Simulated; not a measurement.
# GaS (layers cut from the bulk crystal): the gap up the ladder of methods, part 2 of 2

Aim: the gap of GaS (layers cut from the bulk crystal) at several levels of theory on one structure, with the time that each takes.

Density functionals, hybrids and G0W0, plane waves, PAW. Known limits of the many-body steps: finite bands, screening cutoff and k mesh; no spin-orbit coupling in G0W0; d shells not analysed; screening cutoff under 40 eV in some runs.

So far. Step 3 (PBEsol+SOC on the 6×6×1 mesh): Over mesh and listed points the gap is 2.029 eV, from k = (0.100, 0.000, 0.000) to k = (0.500, 0.000, 0.000). The least direct gap found is 2.221 eV, at k = Γ. On the 6×6×1 mesh alone the same run gives 2.055 eV, so that mesh misses an edge of PBEsol+SOC: 2.055 − 2.029 = +0.026 eV.

**5. G0W0@PBEsol, 6×6×1 mesh, 414 empty bands, screening to 50 eV, PAW set soft_1 files**

G0W0 replaces the xc potential by a self-energy built once from the orbitals of the start. Levels are corrected in the window of bands that the input names, at points of the mesh.

This step: G0W0 on PBEsol, plane waves, PAW; PAW set soft_1.

input.yaml

```yaml
crystal:
  lattice:
    - [3.5464086612, 0.0, 0.0]
    - [-1.7732043306, 3.0712799928, 0.0]
    - [0.0, 0.0, 47.4]
  atoms:
    - { symbol: S, position: [0.7619484638, 0.2380515363, 0.3722619839] }
    - { symbol: Ga, position: [0.0952817971, 0.9047182029, 0.3952999891] }
    - { symbol: Ga, position: [0.0952817971, 0.9047182029, 0.4463243284] }
    - { symbol: S, position: [0.4286151304, 0.5713848696, 0.4692752707] }
    - { symbol: S, position: [0.0952817971, 0.9047182029, 0.5307247293] }
    - { symbol: Ga, position: [0.4286151304, 0.5713848696, 0.5536756716] }
    - { symbol: Ga, position: [0.4286151304, 0.5713848696, 0.6047000109] }
    - { symbol: S, position: [0.7619484638, 0.2380515363, 0.6277380161] }
  periodic: [true, true, false]
kpoints:
  mp_grid: { grid: [6, 6, 1] }
hamiltonian:
  xc: pbesol
  pseudopotentials: { kind: paw, paw: { folder: soft_1 }, xc_functional: pbe }
scf:
  occupations: { method: fixed }
  convergence: { dr2_threshold: 1.0e-10 }
gw:
  n_empty_bands: 414
  ecut_chi: 50.0
  qp_bands: [v2, c2]
  qp_kpoints: band_edges
  screening: { model: contour_deformation }
```

Command:

```sh
$ dft run input.yaml --threads 4 --pin off --max-ram 17510MiB --backend cpu --events-out ev --progress --plain --runs-dir out
```

Numbers of over 12 decimals in the logs are rounded to 6 here.

Log:

```text
[...]
Crystal: 8 atoms, lattice volume = 516.281 Å³
Basis set: ecut = 420 eV, 9957 PW (Γ)
Bands: 46, of which v1, the nominal top of the filled ones, is band 38 counted from 1 (37 counted from 0)
Symmetry: 12 space group operations
[...]
k-points: 7 of 36
[...]
1    40     -2.6300    -9.7152    -3.6917   -14.4639  0.7817    -1.5548    -1.5732  root
[...]
4    37     -6.4430   -16.9566     1.8195   -14.6726  0.7665    -6.9107    -6.9075  root
     4    38     -6.3131   -17.2620     1.8436   -14.9860  0.7663    -6.7481    -6.7455  root
     4    39     -2.5588    -8.2408    -3.5748   -12.5933  0.7843    -1.7712    -1.7811  root
     4    40     -2.3586    -8.5548    -3.6136   -12.9909  0.7804    -1.5243    -1.5362  root
[key lines of the parts left out:]
SCF converged after 14 iterations
Free energy (F): -18517.550232 eV
Fermi energy:    -5.885764 eV
```

It took 4.2 min on 4 threads of Arm Neoverse V2, shared host; peak memory 3.5 GiB; 16 min of CPU time.

Numbers from this step:

```yaml
bands_summed: 452
plane_waves_in_the_screening_matrix: 391
g0w0_gap_over_the_corrected_points: 3.030 eV
k_of_the_valence_top: 0, 0, 0
k_of_the_conduction_bottom: 0, -0.5, 0
starting_gap_on_the_mesh: 2.057 eV
z_at_the_valence_top: 0.7701
z_at_the_conduction_bottom: 0.7922
least_direct_g0w0_gap_over_the_corrected_points: 3.601 eV
```

Over 5 of 7 irreducible mesh points the G0W0 gap is 3.030 eV, from k = Γ to k = (0.000, -0.500, 0.000). The PBEsol gap of this run on the mesh is 2.057 eV. The two states that bound the G0W0 gap lie that far apart at the start, so the correction of the gap is 3.030 − 2.057 = +0.973 eV.

**6. Gap and time by level**

Each gap is the least one over the points named; times are wall times on shared hosts, not benchmarks. A G0W0 time includes the run's own self-consistent start. Runs with listed points see these and the mesh alone, so an edge that moves elsewhere is missed. Rows marked * are further runs, not shown as steps, whose inputs differ from the G0W0 step on the same start in the columns given; solver thresholds can differ too. Symmetry makes (0.500, 0.000, 0.000) and (0.000, -0.500, 0.000) one point.

```csv
level,mesh,"files, cutoff","bands summed, screening",points,gap (eV),valence top,conduction bottom,least direct gap (eV),time
PBEsol,6×6×1,"soft_1 PAW, 420 eV",-,mesh and path,2.030,"(0.100, 0.000, 0.000)","(0.500, 0.000, 0.000)",2.222,9.7 s
PBEsol+SOC,6×6×1,"soft_1 PAW, 420 eV",-,mesh and listed points,2.029,"(0.100, 0.000, 0.000)","(0.500, 0.000, 0.000)",2.221,48 s
HSE06,6×6×1,"soft_1 PAW, 420 eV",-,mesh and listed points,2.849,"(0.100, 0.000, 0.000)","(0.500, 0.000, 0.000)",3.319,3.6 min
G0W0@PBEsol*,6×6×1,"soft_1 PAW, 420 eV","211, 28 eV",5 of 7 irreducible mesh points,2.946,Γ,"(0.000, -0.500, 0.000)",3.578,88 s
G0W0@PBEsol,6×6×1,"soft_1 PAW, 420 eV","452, 50 eV",5 of 7 irreducible mesh points,3.030,Γ,"(0.000, -0.500, 0.000)",3.601,4.2 min
```

**7. Summary of results**

```
PBEsol, over mesh and path                                          : 2.030 eV
PBEsol+SOC, over mesh and listed points                             : 2.029 eV
HSE06, over mesh and listed points                                  : 2.849 eV
G0W0@PBEsol (452 bands, 6×6×1), over 5 of 7 irreducible mesh points : 3.030 eV
known limits                                                        : finite bands, screening cutoff and k mesh; no spin-orbit coupling in G0W0; d shells not analysed; screening cutoff under 40 eV in some runs
```

**Reading.** The rows run from 2.029 eV (PBEsol+SOC) to 3.030 eV (G0W0@PBEsol (452 bands, 6×6×1)). They differ in bands and screening cutoff of G0W0 and the points over which the gap was sought as well as in level, so only pairs that share these are like for like. PBEsol+SOC against PBEsol: 2.029 − 2.030 = −0.001 eV, with the same mesh, set of files (read in its fully relativistic form for the spin-orbit run) and cutoff, and both edges at the same k points. The spin-orbit run sees mesh and listed points alone, so its gap is an upper bound: the coupling can move an edge off these points, and the change over the zone, its sign included where it is small, is not known. HSE06 against PBEsol: 2.849 − 2.030 = +0.819 eV, with the same mesh, files and cutoff, and both edges at the same k points. G0W0@PBEsol (452 bands, 6×6×1) moves the gap of its own start on the mesh by 3.030 − 2.057 = +0.973 eV, between the same two levels. Over mesh and path, PBEsol puts the valence top at k = (0.100, 0.000, 0.000), where no G0W0 correction was computed. The G0W0 gap over the whole zone is therefore not known from this run; at its settings it can only be equal to or under the 3.030 eV found, and no correction is carried over from another point. For the start itself the gap is 2.030 eV over mesh and path and 2.057 eV on the mesh of the G0W0 run. What spin-orbit coupling does to the G0W0 levels was not computed, so no sum with the G0W0 gap is formed. For G0W0@PBEsol: from 211 bands and 28 eV to 452 bands and 50 eV the gap moves by 3.030 − 2.946 = +0.084 eV; bands and screening cutoff rise together, so their parts are not told apart. Two runs can't test a law of convergence, so the limit is not known. The G0W0 runs are scalar-relativistic. One-shot GW is known to converge slowly in bands for compounds with shallow d shells. The cell holds Ga; the filling of the d shell and its place against the gap were not analysed here. No pair of G0W0 runs that differ in the mesh alone is shown (6×6×1 is a supercell whose nearest images lie 21 Å apart), so the error from the mesh is not known here. G0W0 is shown with one set of atomic data (soft_1 PAW), so the error from the files is not known here. A screening cutoff under 40 eV is crude: G0W0@PBEsol with 211 bands at 28 eV.

[Paths, hosts, dates, memory and timing lines, banners, echoed tables and standing remarks are left out of the program output.]

[Logs are printed without paths, hosts, clocks, repeated set-up lines and the standing remarks that a program may print on its own settings, such as how far it seeks lower states.]

[Runs of the session that timed out or met a known fault of the program may be left out.]

[Cells called generated may have been cut or substituted from an entry of the Crystallography Open Database or the Materials Project.]

[Hosts, paths, dates, database ids (printed as entryN), source tags and the programs' standing remarks are cut or masked in the printed files.]
